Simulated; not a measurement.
# The (111) face of fcc Au (6-atom slab): surface electronic structure

Aim: the bands that angle-resolved photoemission would see on the (111) face of fcc Au (6-atom slab), and the vacuum level. Spin–orbit coupling is left out of the bands unless a step names it.

What experiments report for this system:
- Work function, clean Au(111): 5.3 eV (UPS He I secondary electron cutoff; single crystal, sputtered and annealed in ultra-high vacuum). “Growth Dynamics of Ultrathin Films of Benzo[1,2-b:4,5-b’]dithiophene Derivatives on Au(111): A Photoelectron Spectroscopy Investigation”, 2023, pmc:10116645.
- Band energy, onset of the Au(111) 2D surface state relative to the Fermi level, given as sample bias: -0.45 V (scanning tunneling spectroscopy, I(V) and lock-in dI/dV; flame-annealed 200 nm Au(111) film on mica, ultra-high vacuum; 77 K; Onset read from a small kink in a grid-averaged open-loop I(V) curve at 77 K; herringbone-reconstructed surface of a 200 nm film on mica.). “Dual modulation STM: Simultaneous high-resolution mapping of the differential conductivity and local tunnel barrier height demonstrated on Au(111)”, 2021, arxiv:2107.14612.
- Work function, Au(111) clean surface, sample 2 (higher surface quality), slow-end cutoff at normal emission: 5.5553 eV (laser ARPES (5.988 eV), slow-end cutoff; single crystal, Ar-ion sputtered and annealed at 550 K; value unchanged from 30 to 90 K; 30 K; Averaged over 30-90 K; uncertainty is the scatter only; work function depends on surface quality (sample 1 gives 5.5034 eV)). “Work function seen with sub-meV precision through laser photoemission”, 2020, arxiv:2009.09765.

Program: an electronic-structure code. Level of theory: DFT, PBEsol, plane-wave PAW, scalar-relativistic; PAW set soft_1. Results are calculated unless marked as measured.

### Step 1. The starting structure

The cell holds 6 atoms: 6 Au. Cell: a = 2.878 Å, b = 2.878 Å, c = 27.749 Å, α = 90.0°, β = 90.0°, γ = 60.0°. It derives from Au. How the cell was made: stoichiometric; both faces alike. Regions: L1, 1 atom (1 Au); L2, 1 atom (1 Au); L3, 1 atom (1 Au); mid, 1 atom (1 Au); rest, 2 atoms (2 Au). Vacuum lies along c.

### Step 2. Relaxing the atoms

Levels and vacuum steps follow bond lengths, so the atoms are relaxed first. 2 atoms are held to stand for the bulk.

File input.yaml:

```yaml
crystal:
  lattice:
    - [2.8779245994, 0.0, 0.0]
    - [1.4389622997, 2.4923558133, 0.0]
    - [0.0, 0.0, 27.749077978]
  atoms:
    - { symbol: Au, position: [0.0, 0.0, 0.711702133] }
    - { symbol: Au, position: [0.333333333, 0.333333333, 0.62702128] }
    - { symbol: Au, position: [0.666666667, 0.666666667, 0.542340427] }
    - { symbol: Au, position: [0.0, 0.0, 0.457659573] }
    - { symbol: Au, position: [0.333333333, 0.333333333, 0.37297872] }
    - { symbol: Au, position: [0.666666667, 0.666666667, 0.288297867] }
kpoints:
  mp_grid: { grid: [12, 12, 1] }
scf:
  occupations: { method: fermi_dirac, width: 0.05 }
  n_extra_bands: 8
hamiltonian:
  xc: pbesol
  pseudopotentials: { kind: paw, paw: { folder: soft_1 }, xc_functional: pbe }
output:
  forces: true
  write_potential: true
  volumetric_format: []
relax:
  f_tol: 0.03
  max_steps: 45
  constraints: [{ sites: [2, 3] }]
```

Run with:

```bash
$ dft run input.yaml --threads 8 --pin off --max-ram 22528MiB --backend cpu --events-out ev --progress --plain --runs-dir out
```

Numbers of over 12 decimals in the logs are rounded to 6 here.

The log of the run:

```text
scf.n_extra_bands = 8 over 57 filled bands (N_el = 114.0): the run solves 65 bands
Engine: dft, aarch64-unknown-linux-gnu
Pseudopotentials: kind: paw
Pseudopotential: Au, paw, valence charge 19, recommended cutoff 420 eV (normal), soft_1/Au.paw
Functional definition: PBEsol
  exchange = pbesol_x
  correlation = pbesol_c
Crystal: 6 atoms, lattice volume = 199.039 Å³
Basis set: ecut = 420 eV, 3897 PW (Γ), exchange–correlation on 40×40×384 points (8 copies of the dense FFT grid, shifted against one another)
Bands: 65, of which v1, the nominal top of the filled ones, is band 57 counted from 1 (56 counted from 0)
Symmetry: 12 space group operations
Space group: P-3m1 (ITA 164), of the structure as read, at distance tolerance 5.8e-5 Å
k-points: 19 of 144
Non-local potential: Au, projectors of the file, l = 0: 3, l = 1: 2, l = 2: 2, l = 3: 1
PAW form: soft (Blöchl's): semilocal exchange-correlation on the pseudo side does not see the compensation charge
PAW frozen core: Au, regenerated for the run's functional, and the local potential with it (the file was generated under x = pbe(κ = 0.804, μ = 0.219515), c = pbe(β = 0.066725))
PAW one-centre angular grid: Au, 590 points (default); XC on 64 Gauss nodes
Initial density: superposition of atomic densities (neutral atoms: chi_scale 0, normalization atom)
Initial wavefunctions: pseudopotential atomic-orbital guess
Functional: x = pbesol(κ = 0.804, μ = 0.123457), c = pbesol(β = 0.046)
SCF iter   1: F=—  HF=-78054.036359 eV  |F-HF|=—  |Δ(HF+E_count)|=         —  Δρ=5.35e-2  dr2=7.07e0  ethr=3.10e-3  ⟨swp⟩=7.5  Hψ=4878  notcnv=0  defer=2
preconditioner: auto → LDOS  [metal: Δε(μ)=0.054 eV  Ē_g=7.764 eV  σ=0.050 eV  W_gap=0.26  n_scr=20 (ndim 8)  ℏωp=21.4 eV  f_vac=0.462  D(μ)=2.69/eV (n_scr^D=12)  β→1.0]
SCF iter   2: F=—  HF=-78053.764466 eV  |F-HF|=—  |Δ(HF+E_count)|=   2.72e-1  Δρ=5.18e-2  dr2=5.08e0  ethr=3.10e-3  ⟨swp⟩=3.1  Hψ=3125  notcnv=0  defer=28
SCF iter   3: F=—  HF=-78052.157740 eV  |F-HF|=—  |Δ(HF+E_count)|=    1.61e0  Δρ=5.18e-3  dr2=9.77e-2  ethr=3.10e-3  ⟨swp⟩=2.1  Hψ=2373  notcnv=0  defer=35
SCF iter   4: F=—  HF=-78052.138836 eV  |F-HF|=—  |Δ(HF+E_count)|=   1.89e-2  Δρ=1.72e-3  dr2=2.89e-2  ethr=8.57e-5  ⟨swp⟩=2.8  Hψ=2309  notcnv=0  defer=34
SCF iter   5: F=—  HF=-78052.135137 eV  |F-HF|=—  |Δ(HF+E_count)|=   3.70e-3  Δρ=6.73e-4  dr2=3.28e-3  ethr=2.53e-5  ⟨swp⟩=2.0  Hψ=1913  notcnv=0  defer=34
SCF iter   6: F=—  HF=-78052.135198 eV  |F-HF|=—  |Δ(HF+E_count)|=   6.07e-5  Δρ=2.05e-4  dr2=1.33e-4  ethr=2.87e-6  ⟨swp⟩=2.0  Hψ=1882  notcnv=0  defer=34
SCF iter   7: F=-78052.135177 eV  HF=-78052.135183 eV  |F-HF|=5.91e-6  |Δ(HF+E_count)|=   1.48e-5  Δρ=7.96e-5  dr2=1.44e-5  ethr=1.97e-8  ⟨swp⟩=11.6  Hψ=12088  notcnv=0
SCF 1 converged in 7 iterations: F = -78052.135177 eV  dr2 = 1.44e-5
  greatest PAW one-centre occupation: 1.000 electrons in one spin orbital (limit 2), on the Au atom at site 3 (counted from 0), in its partial waves of l = 0
relax step   1: F+E_penalty+E_count = -78052.13517718 eV  Δ(F+E_penalty+E_count) = +0.000e0 eV  max|allowed force component| = 1.689e-1 eV/Å  Δτ_max = 0.0000 Å  (7 SCF iters, dr2 threshold 2.25e-5 eV, accepted)
Initial density: handed on by an earlier stage of this run
Initial wavefunctions: those handed on with the density
iter 1 solved again at ethr=1.75e-5 eV; its pass at ethr=3.10e-3 eV (dr2=2.00e-2 eV) is discarded
SCF iter   1: F=—  HF=-78052.139712 eV  |F-HF|=—  |Δ(HF+E_count)|=         —  Δρ=3.13e-3  dr2=2.29e-2  ethr=1.75e-5  ⟨swp⟩=2.4  Hψ=4675  notcnv=0  defer=29
preconditioner: auto → LDOS  [insulator: Δε(μ)=0.168 eV  Ē_g=8.168 eV  σ=0.050 eV  W_gap=0.63  n_scr=20 (ndim 8)  ℏωp=21.4 eV  f_vac=0.455  D(μ)=1.87/eV (n_scr^D=10)  ε∞_Penn≈7.9  β→1.0]
SCF iter   2: F=—  HF=-78052.143673 eV  |F-HF|=—  |Δ(HF+E_count)|=   3.96e-3  Δρ=2.57e-3  dr2=5.09e-2  ethr=1.75e-5  ⟨swp⟩=2.7  Hψ=2212  notcnv=0  defer=29
SCF iter   3: F=—  HF=-78052.134153 eV  |F-HF|=—  |Δ(HF+E_count)|=   9.52e-3  Δρ=4.03e-4  dr2=1.08e-3  ethr=1.75e-5  ⟨swp⟩=2.1  Hψ=2034  notcnv=0  defer=29
SCF iter   4: F=—  HF=-78052.134362 eV  |F-HF|=—  |Δ(HF+E_count)|=   2.09e-4  Δρ=2.20e-4  dr2=2.37e-4  ethr=9.52e-7  ⟨swp⟩=2.2  Hψ=1915  notcnv=0  defer=29
SCF iter   5: F=—  HF=-78052.134304 eV  |F-HF|=—  |Δ(HF+E_count)|=   5.82e-5  Δρ=4.26e-5  dr2=6.70e-6  ethr=2.08e-7  ⟨swp⟩=2.3  Hψ=1849  notcnv=0  defer=29
SCF iter   6: F=-78052.134302 eV  HF=-78052.134302 eV  |F-HF|=1.35e-7  |Δ(HF+E_count)|=   1.75e-6  Δρ=1.45e-5  dr2=8.43e-7  ethr=1.56e-9  ⟨swp⟩=12.1  Hψ=10692  notcnv=0
SCF 2 converged in 6 iterations: F = -78052.134302 eV  dr2 = 8.43e-7
  Residual-converged pass: ⟨swp⟩=1.1  Hψ=1312  notcnv=0  max |occ|·‖R‖ = 7.0e-9 eV (tolerance 1.0e-8 eV)  dr2=8.43e-7  dr2_onsite=2.65e-8  max |Δocc| = 3.3e-11
  greatest PAW one-centre occupation: 1.000 electrons in one spin orbital (limit 2), on the Au atom at site 5 (counted from 0), in its partial waves of l = 0
relax step   2: F+E_penalty+E_count = -78052.13430223 eV  Δ(F+E_penalty+E_count) = +8.750e-4 eV  max|allowed force component| = 1.777e-1 eV/Å  Δτ_max = 0.0813 Å  (6 SCF iters, dr2 threshold 1.78e-6 eV, rejected (line search))
SCF iter   1: F=—  HF=-78052.143379 eV  |F-HF|=—  |Δ(HF+E_count)|=         —  Δρ=1.67e-3  dr2=7.59e-3  ethr=5.41e-5  ⟨swp⟩=4.8  Hψ=2991  notcnv=0  defer=33
preconditioner: auto → LDOS  [metal: Δε(μ)=0.119 eV  Ē_g=8.203 eV  σ=0.050 eV  W_gap=0.49  n_scr=20 (ndim 8)  ℏωp=21.4 eV  f_vac=0.457  D(μ)=2.13/eV (n_scr^D=12)  β→1.0]
SCF iter   2: F=—  HF=-78052.144312 eV  |F-HF|=—  |Δ(HF+E_count)|=   9.33e-4  Δρ=1.42e-3  dr2=1.44e-2  ethr=6.65e-6  ⟨swp⟩=2.8  Hψ=2526  notcnv=0  defer=33
SCF iter   3: F=—  HF=-78052.141675 eV  |F-HF|=—  |Δ(HF+E_count)|=   2.64e-3  Δρ=2.15e-4  dr2=5.07e-4  ethr=6.65e-6  ⟨swp⟩=2.1  Hψ=1939  notcnv=0  defer=33
SCF iter   4: F=—  HF=-78052.141646 eV  |F-HF|=—  |Δ(HF+E_count)|=   2.89e-5  Δρ=1.26e-4  dr2=7.10e-5  ethr=4.45e-7  ⟨swp⟩=2.1  Hψ=1856  notcnv=0  defer=33
SCF iter   5: F=—  HF=-78052.141888 eV  |F-HF|=—  |Δ(HF+E_count)|=   2.41e-4  Δρ=2.80e-5  dr2=2.05e-6  ethr=6.23e-8  ⟨swp⟩=2.0  Hψ=1839  notcnv=0  defer=33
SCF iter   6: F=—  HF=-78052.141888 eV  |F-HF|=—  |Δ(HF+E_count)|=   5.31e-8  Δρ=9.84e-6  dr2=5.44e-7  ethr=1.80e-9  ⟨swp⟩=3.3  Hψ=2484  notcnv=0  defer=33
SCF iter   7: F=-78052.141888 eV  HF=-78052.141888 eV  |F-HF|=1.38e-8  |Δ(HF+E_count)|=   7.95e-8  Δρ=3.01e-6  dr2=4.24e-8  ethr=8.77e-11  ⟨swp⟩=8.7  Hψ=9629  notcnv=0
SCF 3 converged in 7 iterations: F = -78052.141888 eV  dr2 = 4.24e-8
relax step   3: F+E_penalty+E_count = -78052.14188786 eV  Δ(F+E_penalty+E_count) = -6.711e-3 eV  max|allowed force component| = 4.692e-3 eV/Å  Δτ_max = 0.0394 Å  (7 SCF iters, accepted)
NSCF: frozen V_eff on 19 k-points
the band table was solved once a step of the walk had ended and its energy, with any forces and stress, was formed, with the checks that follow a solve (6095 applications of the Hamiltonian). They found nothing against the state; the energy, forces and stress were not computed again (output.eigenvalues in the input reference)
WARN: The input density's exchange-correlation potential varies sharply where the density is thin. Do not read a vacuum level from v_tot or v_xc, or from such a field of the output density. On a cell that repeats whose density bears no net charge and no dipole along the vacuum's axis use v_es (v_loc + v_h of the components); under efield.dipole_correction with no amplitude use v_es + v_field, which holds any external [...]
SCF converged after 7 iterations
Free energy (F): -78052.141888 eV
Harris-Foulkes:  -78052.141888 eV  (|F-HF|=1.38e-8)
Internal energy: -78052.123522 eV  (E = F + TS)
E sigma→0 (E₀):  -78052.132705 eV
Entropy (-TS):   -0.018366 eV (-3.061 meV/atom)
Fermi energy:    7.876647 eV
--- Per-component energies (eV) ---
  E_band       = -2681.171979
  E_kinetic    = 3465.222501
  E_local      = -195712.329781  (includes V_loc(G=0)·N_el)
  E_nonlocal   = 609.452819
  E_hartree    = 96454.788353
  E_xc         = -1281.995302
  E_vxc        = -1562.726594  (∫ρ·V_xc dr)
  E_paw        = -57542.843814  (= ΣΔE_a)
  E_vpaw       = -2390.415258  (= ΣTr[D̂ρ^β])
  E_aug_tail   = 0.009946  (compensation charges beyond the density's cutoff)
  E_ewald      = 75953.714594
  E_core_change = 1.857162  (= ΣΔE_core)
  E_smearing   = -0.018366  (= −TS)
  E_closure    = 0.000000  (closes the sum)
  Σ components = -78052.141888   (vs F -78052.141888, Δ=0.00e0)
--- Forces (eV/Å), atoms counted from 1 ---
  atom   1  Au     0.00000000    -0.00000000     0.00376929
  atom   2  Au    -0.00000000     0.00000000    -0.00469248
  atom   3  Au     0.00000000     0.00000000     0.00859218
  atom   4  Au    -0.00000000    -0.00000000    -0.00859218
  atom   5  Au    -0.00000000    -0.00000000     0.00469248
  atom   6  Au     0.00000000     0.00000000    -0.00376929
  max |Σ_I F_I| component: 8.67e-19 eV/Å
--- Band table (eV; the first three rows and the last of 19) ---
  k-point 0: bands = [... 53 lower, 5.3914, 5.3914, 5.7262, 5.7262, 5.9120, 5.9120, 7.0319, 7.6971, ... 4 higher]
  k-point 1: bands = [... 53 lower, 5.3560, 5.3908, 5.5291, 5.7289, 5.9228, 6.1628, 7.5294, 8.3763, ... 4 higher]
  k-point 2: bands = [... 53 lower, 5.1553, 5.3833, 5.7329, 5.8418, 5.9497, 6.8881, 8.3867, 9.6991, ... 4 higher]
  k-point 18: bands = [... 53 lower, 5.8003, 10.5236, 10.5879, 10.5879, 11.0186, 11.2151, 11.2151, 12.5874, ... 4 higher]
--- Relaxed structure (3 steps of the walk, 2 accepted, 0 SCFs on fresh bases) ---
  F+E_penalty+E_count = -78052.14188786 eV   max|allowed force component| = 4.692e-3 eV/Å
  atoms:
    - { symbol: Au, position: [1.0120222572469447e-18, 0, 0.713120] }
    - { symbol: Au, position: [0.333333, 0.333333, 0.626958] }
    - { symbol: Au, position: [0.666667, 0.666667, 0.542340427] }
    - { symbol: Au, position: [0.0, 0.0, 0.457659573] }
    - { symbol: Au, position: [0.333333, 0.333333, 0.373042] }
    - { symbol: Au, position: [0.666667, 0.666667, 0.286880] }
```

Elapsed: 6.8 s, on 8 threads of Arm Neoverse V1, shared host; peak memory 0.86 GiB; 50 s of CPU time.

Relaxation path:

```tsv
step	energy less that of the first step (eV)	largest force component (eV/Å)
1	0.0000	0.1689
2	0.0009	0.1777
3	-0.0067	0.0047
```

Relaxation step 2 was tried and not accepted.

The run keeps the 12 symmetry operations that it works with, so distortions that break them were not tested.

The atoms that moved most (Å):

```tsv
atom	dx	dy	dz	length
Au1	0.000	0.000	0.039	0.039
Au6	0.000	0.000	-0.039	0.039
```

Final coordinates:

```cif
data_structure
_symmetry_space_group_name_H-M 'P 1'
_symmetry_Int_Tables_number 1
_cell_length_a 2.8779
_cell_length_b 2.8779
_cell_length_c 27.7491
_cell_angle_alpha 90.000
_cell_angle_beta 90.000
_cell_angle_gamma 60.000
_cell_volume 199.04
loop_
_atom_site_label
_atom_site_type_symbol
_atom_site_fract_x
_atom_site_fract_y
_atom_site_fract_z
_atom_site_occupancy
Au1 Au 0.00000 0.00000 0.71312 1
Au2 Au 0.33333 0.33333 0.62696 1
Au3 Au 0.66667 0.66667 0.54234 1
Au4 Au 0.00000 0.00000 0.45766 1
Au5 Au 0.33333 0.33333 0.37304 1
Au6 Au 0.66667 0.66667 0.28688 1
```

Numbers from this step:

| Quantity | Value |
| --- | --- |
| free energy | -78052.1419 eV |
| energy at zero smearing | -78052.1327 eV |
| smearing term TS | 0.01837 eV |
| Fermi energy | 7.877 eV |
| symmetry operations | 12 |
| work function, upper face | 5.289 eV |
| work function, lower face | 5.289 eV |

The relaxation ends 1.1 meV an atom lower, with a largest force component of 0.0047 eV/Å on the free atoms.

(Continued in part 2 of 2.)

[Logs are printed without paths, hosts, clocks, repeated set-up lines and the standing remarks that a program may print on its own settings, such as how far it seeks lower states.]

[Hosts, paths, dates, database ids (printed as entryN), source tags and the programs' standing remarks are cut or masked in the printed files.]

[Maps of the electrostatic potential energy from the program leave out the sawtooth potential of an applied field or a dipole correction, so their vacuum need not be flat; work functions include it.]
